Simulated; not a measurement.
# How TlCl (Pm-3m) expands on warming, part 2 of 2

How much does TlCl expand with temperature?

DFT RPBE, scalar-relativistic, plane waves, PAW.

So far. Step 2 (A first coarse run): The start is under 3.5 GPa at this level and looks like an insulator or semiconductor on this mesh.

The database entry behind the starting cell differs from later determinations by our own check (0.1 to 0.3 % short, probably kX units), so it need not match the best structure at ambient conditions.

## Step 5: Tight relaxation

The thresholds are tightened for a last relaxation ahead of the phonons, and where mesh or smearing change with them the cell follows.

input.yaml

```yaml
crystal:
  lattice:
    - [4.0458263463, 0.0, 0.0]
    - [0.0, 4.0458263463, 0.0]
    - [0.0, 0.0, 4.0458263463]
  atoms:
    - { symbol: Tl, position: [0.0, 0.0, 0.0] }
    - { symbol: Cl, position: [0.5, 0.5, 0.5] }
kpoints:
  mp_grid: { grid: [8, 8, 8] }
hamiltonian:
  xc: rpbe
scf:
  occupations: { method: fixed }
output:
  forces: true
  stress: true
  eigenvalues: true
relax:
  adjacent_minimum: "off"
  f_tol: 0.001
  max_steps: 60
  cell: { stress_tol: 0.01 }
```

Command:

```sh
> dft run input.yaml --threads 2 --pin off --max-ram 5120MiB --backend cpu --events-out ev --progress --plain --runs-dir out
```

Numbers of over 12 decimals in the logs are rounded to 6 here.

Log:

```text
[...]
Crystal: 2 atoms, lattice volume = 66.225 Å³
Basis set: ecut = 420 eV, 1309 PW (Γ), exchange–correlation on 60×60×60 points (8 copies of the dense FFT grid, shifted against one another)
Bands: 14, of which v1, the nominal top of the filled ones, is band 10 counted from 1 (9 counted from 0)
Symmetry: 48 space group operations
[...]
k-points: 35 of 512
[...]
k-point 34: bands = [... 6 lower, 1.0125, 2.1027, 2.1027, 2.1027, 6.5518, 6.5518, 6.5518, 15.5936]
--- Relaxed structure (2 steps of the walk, 2 accepted, 1 SCFs on fresh bases) ---
[...]
cell:  # Å, volume = 66.2042 Å³
    - [4.045403, 0, 0]
    - [0, 4.045403, 0.0]
    - [0, 0.0, 4.045403]
  atoms:
    - { symbol: Tl, position: [0.0, 0, 0] }
    - { symbol: Cl, position: [0.5, 0.5, 0.5] }
[key lines of the parts left out:]
SCF converged after 10 iterations
Free energy (F): -12544.421822 eV
Fermi energy:    3.368766 eV
P = ⅓ Tr σ = -0.0080 GPa (-0.080 kbar)
```

Elapsed: 3.7 s, on 2 threads of Arm Neoverse V1, shared host; peak memory 0.34 GiB; 7.1 s of CPU time.

Little changed from the start: no atom moved by 0.005 Å and no cell edge by 0.1 %.

This step gave:

```
pressure          : -0.007953 GPa
gap on the k-mesh : 2.589 eV
volume per atom   : 33.10 Å³
```

The residual pressure is -0.0080 GPa, small enough for phonons.

## Step 6: A faulty attempt

This input was changed on purpose, to see how the program answers.

input.yaml

```yaml
crystal:
  lattice:
    - [4.0454034682, 0.0, 0.0]
    - [0.0, 4.0454034682, 0.0]
    - [0.0, 0.0, 4.0454034682]
  atoms:
    - { symbol: Tl, position: [0.0, 0.0, 0.0] }
    - { symbol: Cl, position: [0.5, 0.5, 0.5] }
kpoints:
  mp_grid: { grid: [8, 8, 8] }
hamiltonian:
  xc: rpbe
scf:
  occupations: { method: fixed }
  max_iter: 80
output:
  eigenvalues: true
phonons:
  supercell: [2, 2, 2]
  qmesh: [4, 4, 4]
  thermal_expansion: {}
```

Log:

```text
Error: invalid value for `phonons.qmesh`: set beside supercell — each asks for the run's force constants: supercell solves them in one diagonal repeat, and qmesh at the wavevectors of a mesh, each in its own smallest supercell; remove one of the two (the mesh that the density of states and the thermodynamic sums are integrated on is interpolated_qmesh)
```

Elapsed: 0.01 s, on 2 threads; peak memory 0.05 GiB.

The program refused the input before any cycle.

The program's message: “Error: invalid value for `phonons.qmesh`: set beside supercell — each asks for the run's force constants: supercell solves them in one diagonal repeat, and qmesh at the wavevectors of a mesh, each in …”

The fault put into the input: a supercell and a q mesh together.

## Step 7: The quasi-harmonic study

The study relaxes the crystal at several strains, solves the phonons on some of them and minimises the free energy at each temperature (static energy, vibrations, the electrons in a metal, and PV under a set pressure); the q-mesh sets how far the force constants reach.

input.yaml, the sections that differ from step 6:

```yaml
scf:
  occupations: { method: fixed }
phonons:
  method: dfpt
  qmesh: [1, 1, 1]
  temperatures: { t_max: 500.0, t_step: 25 }
  thermal_expansion: {}
# crystal, kpoints, hamiltonian, output: as in step 6
```

Log:

```text
The last accepted step is kept in <dir> (removed where the run ends without a failure and the disk answers)
Engine: dft, aarch64-unknown-linux-gnu
Pseudopotentials: kind: paw
Pseudopotential: Tl, paw, valence charge 13, recommended cutoff 420 eV (normal), Tl.paw
Pseudopotential: Cl, paw, valence charge 7, recommended cutoff 420 eV (normal), Cl.paw
Functional definition: RPBE
  parameter kappa = 0.804
  parameter beta = 0.066725
  exchange = rpbe_x(kappa = kappa, mu = beta*pi^2/3)
  correlation = pbe_c(beta = beta)
Crystal: 2 atoms, lattice volume = 66.204 Å³
Basis set: ecut = 487.2 eV, 1647 PW (Γ), exchange–correlation on 60×60×60 points (8 copies of the dense FFT grid, shifted against one another)
Bands: 14, of which v1, the nominal top of the filled ones, is band 10 counted from 1 (9 counted from 0)
Symmetry: 48 space group operations
Space group: Pm-3m (ITA 221), of the structure as read, at distance tolerance 4.0e-5 Å
k-points: 35 of 512
Non-local potential: Tl, projectors of the file, l = 0: 2, l = 1: 2, l = 2: 2, l = 3: 1
Non-local potential: Cl, projectors of the file, l = 0: 2, l = 1: 2, l = 2: 2
PAW form: soft (Blöchl's): semilocal exchange-correlation on the pseudo side does not see the compensation charge
PAW frozen core: Tl, regenerated for the run's functional, and the local potential with it (the file was generated under x = pbe(κ = 0.804, μ = 0.219515), c = pbe(β = 0.066725))
PAW frozen core: Cl, regenerated for the run's functional, and the local potential with it (the file was generated under x = pbe(κ = 0.804, μ = 0.219515), c = pbe(β = 0.066725))
PAW one-centre angular grid: Tl, 590 points (default); XC on 64 Gauss nodes
PAW one-centre angular grid: Cl, 110 points (default); XC on 64 Gauss nodes
Initial density: superposition of atomic densities (neutral atoms: chi_scale 0, normalization atom), corrected by the library's trained network
Initial wavefunctions: pseudopotential atomic-orbital guess
Functional: x = rpbe, c = pbe(β = 0.066725)
SCF iter   1: F=—  HF=-12544.426040 eV  |F-HF|=—  |Δ(HF+E_count)|=         —  Δρ=3.62e-3  dr2=1.44e-2  ethr=1.77e-3  ⟨swp⟩=4.3  Hψ=2200  notcnv=0  defer=43
preconditioner: auto → Resta (q_TF=auto, 2.235 Å⁻¹)  ε∞=3.4  [insulator: Δε(μ)=2.634 eV  Ē_g=13.202 eV  n_scr=18 (ndim 8)  ℏωp=20.4 eV  f_vac=0.000  ε∞_Penn≈3.4]
SCF iter   2: F=—  HF=-12544.422862 eV  |F-HF|=—  |Δ(HF+E_count)|=   3.18e-3  Δρ=1.43e-3  dr2=1.07e-3  ethr=7.22e-5  ⟨swp⟩=2.4  Hψ=987  notcnv=0  defer=62
SCF iter   3: F=—  HF=-12544.422858 eV  |F-HF|=—  |Δ(HF+E_count)|=   3.97e-6  Δρ=6.52e-4  dr2=2.70e-4  ethr=5.34e-6  ⟨swp⟩=3.0  Hψ=867  notcnv=0  defer=63
[...]
SCF converged after 8 iterations
Free energy (F): -12544.422980 eV
Harris-Foulkes:  -12544.422980 eV  (|F-HF|=1.27e-11)
Internal energy: -12544.422980 eV  (E = F + TS)
E sigma→0 (E₀):  -12544.422980 eV
Fermi energy:    3.368765 eV
--- Per-component energies (eV) ---
  E_band       = -68.333277
  E_kinetic    = 491.340898
  E_local      = -1308.890478  (includes V_loc(G=0)·N_el)
  E_nonlocal   = 345.407753
  E_hartree    = 466.045182
  E_xc         = -338.973587
  E_vxc        = -263.536325  (∫ρ·V_xc dr)
  E_paw        = -10838.817927  (= ΣΔE_a)
  E_vpaw       = -264.745610  (= ΣTr[D̂ρ^β])
  E_aug_tail   = 0.000066  (compensation charges beyond the density's cutoff)
  E_ewald      = -1360.591978
  E_core_change = 0.057091  (= ΣΔE_core)
  E_smearing   = -0.000000  (= −TS)
  E_closure    = -0.000000  (closes the sum)
  Σ components = -12544.422980   (vs F -12544.422980, Δ=0.00e0)
--- Forces (eV/Å), atoms counted from 1 ---
  atom   1  Tl    -0.00000000     0.00000000     0.00000000
  atom   2  Cl     0.00000000    -0.00000000    -0.00000000
  max |Σ_I F_I| component: 6.30e-29 eV/Å
--- Stress (GPa, compression-positive) ---
       -0.009472       0.000000       0.000000
        0.000000      -0.009472       0.000000
        0.000000      -0.000000      -0.009472
  P = ⅓ Tr σ = -0.0095 GPa (-0.095 kbar)
--- Band table (eV; the first three rows and the last of 35) ---
  k-point 0: bands = [... 6 lower, -0.7914, 2.5156, 2.5156, 2.5156, 10.6647, 10.6647, 10.6647, 11.6889]
  k-point 1: bands = [... 6 lower, -0.8469, 2.5563, 2.5563, 2.5731, 9.4588, 10.5575, 10.5575, 11.7906]
  k-point 2: bands = [... 6 lower, -0.9855, 2.6574, 2.6574, 2.7787, 7.8432, 10.2907, 10.2907, 12.0851]
  k-point 34: bands = [... 6 lower, 1.0128, 2.1025, 2.1025, 2.1025, 6.5515, 6.5515, 6.5515, 15.5929]
── thermal expansion: 3 new cells, 3 in all ──
thermal expansion: relaxation of cell 2
thermal expansion: relaxation of cell 3
── thermal expansion: 2 new cells, 5 in all ──
thermal expansion: relaxation of cell 4
thermal expansion: lower-state search of cell 4
thermal expansion: phonons of cell 4
WARN: thermal expansion: phonon_interpolation_lacks_dipole_term in the phonons of 1 cell: 4
WARN: thermal expansion: vibrations_at_or_below_zero in the phonons of 1 cell: 4
this run last wrote the structure of step 1 to <dir>
--- Relaxed structure (1 steps of the walk, 1 accepted, 0 SCFs on fresh bases) ---
  F+E_penalty+E_count = -12544.42298018 eV   max|allowed force component| = 3.162e-29 eV/Å
  atoms:
    - { symbol: Tl, position: [0.0, 0.0, 0.0] }
    - { symbol: Cl, position: [0.500000, 0.500000, 0.500000] }
--- Thermal expansion: 5 cells in 2 rounds, 0 GPa ---
  no lower state was reached at cell 4
  not told: vibrations stand at or below zero in cell 4 (3.000 modes a cell, the lowest at -43.1 cm⁻¹): the crystal is at no minimum there, or its k-points are too few: type the crystal that it becomes, another pressure, or a denser kpoints.mp_grid, in a new run
  phonon_interpolation_lacks_dipole_term in the phonons of 1 cell: 4
  vibrations_at_or_below_zero in the phonons of 1 cell: 4
Error: vibrations stand at or below zero in cell 4 (3.000 modes a cell, the lowest at -43.1 cm⁻¹): the crystal is at no minimum there, or its k-points are too few: type the crystal that it becomes, another pressure, or a denser kpoints.mp_grid, in a new run
```

Elapsed: 25 s, on 2 threads; peak memory 0.59 GiB.

The run ended with an error.

The program's message: “vibrations stand at or below zero in cell 4 (3.000 modes a cell, the lowest at -43.1 cm⁻¹): the crystal is at no minimum there, or its k-points are too few: type the crystal that it becomes, another p …”

## Step 8: Phonons of the refused cell

The study refused this cell, so its phonons are run alone to see which modes are imaginary.

input.yaml, the sections that differ from step 7:

```yaml
phonons:
  method: dfpt
  dielectric: true
  rigid_motions: translations
  qmesh: [1, 1, 1]
  temperatures: { t_max: 1000, t_step: 50 }
  qpath:
    path:
      - [[0.0, 0.0, 0.0], [0.0, 0.5, 0.0], [0.5, 0.5, 0.0], [0.0, 0.0, 0.0], [0.5, 0.5, 0.5], [0.0, 0.5, 0.0]]
      - [[0.5, 0.5, 0.5], [0.5, 0.5, 0.0]]
    npoints: 10
# crystal, kpoints, hamiltonian, scf, output: as in step 7
```

Log:

```text
[...]
Crystal: 2 atoms, lattice volume = 66.204 Å³
Basis set: ecut = 420 eV, 1309 PW (Γ), exchange–correlation on 60×60×60 points (8 copies of the dense FFT grid, shifted against one another)
Bands: 14, of which v1, the nominal top of the filled ones, is band 10 counted from 1 (9 counted from 0)
Symmetry: 48 space group operations
k-points: 75 of 512 (irreducible under 8 space group operations, time reversal used)
[...]
SCF iter   1: F=—  HF=-12544.425046 eV  |F-HF|=—  |Δ(HF+E_count)|=         —  Δρ=3.59e-3  dr2=1.42e-2  ethr=1.77e-3  ⟨swp⟩=4.1  Hψ=4692  notcnv=0  defer=80
[...]
SCF iter   8: F=-12544.421822 eV  HF=-12544.421822 eV  |F-HF|=1.27e-11  |Δ(HF+E_count)|=   1.30e-9  Δρ=1.19e-7  dr2=6.67e-12  ethr=1.00e-12  ⟨swp⟩=8.1  Hψ=6455  notcnv=0
SCF 1 converged in 8 iterations: F = -12544.421822 eV  dr2 = 6.67e-12
[...]
DFPT response loops at Γ: preconditioner auto → none (the input reference at scf.mixing.eps_inf says where Resta's filter doesn't serve); β = 0.50; Broyden in place of MSR1
── the response to a field inside a basis, on 8×8×8 k-points: an SCF that follows is theirs, and a resumed run solves both again ──
Bands: 11, of which v1, the nominal top of the filled ones, is band 10 counted from 1 (9 counted from 0)
k-points: 20 of 512
[...]
Eigensolver: Dense (20 Hₖ)
SCF iter   1: F=—  HF=-12544.420210 eV  |F-HF|=—  |Δ(HF+E_count)|=         —  Δρ=6.62e-5  dr2=4.26e-7  ethr=1.00e-1
[...]
SCF iter   3: F=-12544.420211 eV  HF=-12544.420211 eV  |F-HF|=3.48e-9  |Δ(HF+E_count)|=   3.47e-7  Δρ=2.57e-6  dr2=1.48e-9  ethr=5.99e-10
SCF 1 converged in 3 iterations: F = -12544.420211 eV  dr2 = 1.48e-9
[...]
SCF converged after 8 iterations
Free energy (F): -12544.421822 eV
[...]
Internal energy: -12544.421822 eV  (E = F + TS)
E sigma→0 (E₀):  -12544.421822 eV
Fermi energy:    3.368767 eV
[...]
--- Band table (eV; the first three rows and the last of 75) ---
  k-point 0: bands = [... 6 lower, -0.7915, 2.5157, 2.5157, 2.5157, 10.6649, 10.6649, 10.6649, 11.6895]
  k-point 1: bands = [... 6 lower, -0.8470, 2.5564, 2.5564, 2.5733, 9.4591, 10.5577, 10.5577, 11.7911]
  k-point 2: bands = [... 6 lower, -0.9856, 2.6576, 2.6576, 2.7788, 7.8435, 10.2910, 10.2910, 12.0856]
  k-point 74: bands = [... 6 lower, 1.0125, 2.1027, 2.1027, 2.1027, 6.5518, 6.5518, 6.5518, 15.5936]
--- Phonons (Γ-DFPT): 2 representative perturbations + reference, on 75 of 512 k-points (Σ response iterations 6) ---
  k mesh reduced under 8 symmetry operations, with k and −k counted as one. Each operation leaves every solved perturbation unchanged. A smaller set is not considered because the run solves the response to a homogeneous field
  ASR residual: 7.089e-5 → 0.000e0 eV/Å²; symmetrization residual: 1.379e-6 eV/Å²
  ASR residual per site (eV/Å²): 7.09e-5 2.55e-5
  Γ frequencies (cm⁻¹): -43.26 -43.26 -43.26 0.00 0.00 0.00
  ε∞ (high-frequency dielectric tensor):
        4.392563     0.000000     0.000000
        0.000000     4.392563     0.000000
        0.000000     0.000000     4.392563
  softest optical mode at Γ: -43.26 cm⁻¹; the repairs (sum rule, projections) moved no ω² at Γ by more than (0.51 cm⁻¹)²
  Born effective charges Z* (e; rows j = field, columns β = displacement):
    site 0:
         1.87894    0.00000    0.00000
         0.00000    1.87894    0.00000
         0.00000   -0.00000    1.87894
    site 1:
        -1.87894   -0.00000    0.00000
        -0.00000   -1.87894    0.00000
         0.00000    0.00000   -1.87894
  Z* charge neutrality: 8.897e-4 e pre-enforcement
  solved inside a basis spanned on kpoints, on 8×8×8 k-points, its susceptibility summed on 12×12×12: ε∞ is read to err by 1.2e-2, Z* by 1.5e-2 e (field_mesh: kpoints solves on kpoints); Z* is corrected for what the basis lacks
  optical modes at Γ without the LO–TO term, one row a degenerate level:
      ω (cm⁻¹)  modes    IR ((D/Å)²/amu)
        -43.26      3             8.0884
  optical modes at Γ + LO–TO along q̂ = [1.0000, 0.0000, 0.0000]:
      ω (cm⁻¹)  modes    IR ((D/Å)²/amu)
        -43.26      2             5.3922
        133.80      1             2.6961
  optical modes at Γ + LO–TO along q̂ = [0.0000, 1.0000, 0.0000]:
      ω (cm⁻¹)  modes    IR ((D/Å)²/amu)
        -43.26      2             5.3922
        133.80      1             2.6961
  optical modes at Γ + LO–TO along q̂ = [0.0000, 0.0000, 1.0000]:
      ω (cm⁻¹)  modes    IR ((D/Å)²/amu)
        -43.26      2             5.3922
        133.80      1             2.6961
--- Phonons (arbitrary-q DFPT): 1 irreducible q on the 1×1×1 mesh ---
  q = [0.0000, 0.0000, 0.0000] (star 1, of the zone-centre solve; hermiticity 1.33e-5, symmetrization 3.54e-12): -43.26 -43.26 -43.26 -0.00 -0.00 0.00
  sum rule: each row above includes the acoustic sum rule's correction from the zone centre's row sums; it moved no ω² by more than (0.44 cm⁻¹)²
  mesh force constants: q→R imaginary residual 0.00e0; ASR residual 7.089e-5 → 0.000e0 eV/Å²; symmetrization residual 2.776e-16 eV/Å²
  interpolated dispersion: 63 rows × 6 modes
  density of states and harmonic sums: on the 15×15×15 q-mesh, interpolated from the force constants of a 1×1×1 supercell (with the dipole–dipole term)
  largest difference from the sums on the solved wave vectors: F 5.31e-1 eV, S 7.53e-4 and C_V 2.22e-4 eV/K
  zero-point energy: 0.012466 eV/cell   skipped modes (ω ≤ 0): 415, of them read as no rigid motion or as one in doubt: 412 (3.421e0 modes/cell left out, lowest -56.05 cm⁻¹)   left out of the sums: 5.70e-1 of the cell's modes: C_V's classical limit lies that fraction below 3 k_B per atom; for a crystal, a wire or a layer, F and S can be off by more, and a phonons.interpolated_qmesh denser along its periods is the remedy for the sampling
```

The job ended after 25 s (2 threads; peak memory 0.56 GiB; 47 s of CPU time).

Numbers from this step:

* Γ frequencies: -43.26, -43.26, -43.26, 0, 0, 0 cm⁻¹ (negative: imaginary)
* point group: m-3m

ε∞:

```
4.39 0.00 0.00
0.00 4.39 0.00
0.00 0.00 4.39
```

Born charge (rows field, columns displacement) (e), principal values of the symmetric part by kind of site:

| atom | atoms with these values | low | middle | high | mean |
| --- | --- | --- | --- | --- | --- |
| Tl1 | 1 | 1.88 | 1.88 | 1.88 | 1.88 |
| Cl2 | 1 | -1.88 | -1.88 | -1.88 | -1.88 |

In full for Tl1:

```
1.88 0.00 0.00
0.00 1.88 0.00
0.00 0.00 1.88
```

No LO-TO term. The modes at Γ (shares of kinetic energy by element, %) (negative means imaginary):

| mode | frequency (cm⁻¹) | symmetry | Tl % | Cl % |
| --- | --- | --- | --- | --- |
| 1 | -43.3 | T1u | 15 | 85 |
| 2 | -43.3 | T1u | 15 | 85 |
| 3 | -43.3 | T1u | 15 | 85 |
| 4 | 0.0 | T1u | 85 | 15 |
| 5 | 0.0 | T1u | 85 | 15 |
| 6 | 0.0 | T1u | 85 | 15 |

Displacements in mode 1 (-43.3 cm⁻¹), the largest set to 1:
```
Tl1  0.00 -0.17  0.12
Cl2  0.00  1.00 -0.68
```

The lowest solved frequency is -43.3 cm⁻¹, so the cell is unstable here and gives no valid free energy.

## Step 9: Outcome

* lowest frequency at the solved wavevectors: -43.3 cm⁻¹

**Reading.** With imaginary harmonic modes at the relaxed cell the quasi-harmonic free energy is undefined, so no expansion is obtained for this phase at this level. The softest solved mode is 43i cm⁻¹ at q = (0, 0, 0), and 1 of 1 solved wavevectors carry a mode beyond 8i cm⁻¹. The starting cell comes from a crystallographic database, so the instability may belong to the level of theory or to the 0 K harmonic picture and not to the crystal; this functional changes the volume by +17 % against that cell. Only the zone centre was solved. The PAW files were made for PBE and are used here under another functional, for which the program regenerates the frozen cores. The cell of these runs is 17 % larger in volume than the database cell, so they may describe another state of the crystal than the one measured.

[Logs are printed without paths, hosts, clocks, repeated set-up lines and the standing remarks that a program may print on its own settings, such as how far it seeks lower states.]

[Hosts, paths, dates, database ids (printed as entryN), source tags and the programs' standing remarks are cut or masked in the printed files.]

[A step with changed settings may run another functional than the one named; its input shows which.]
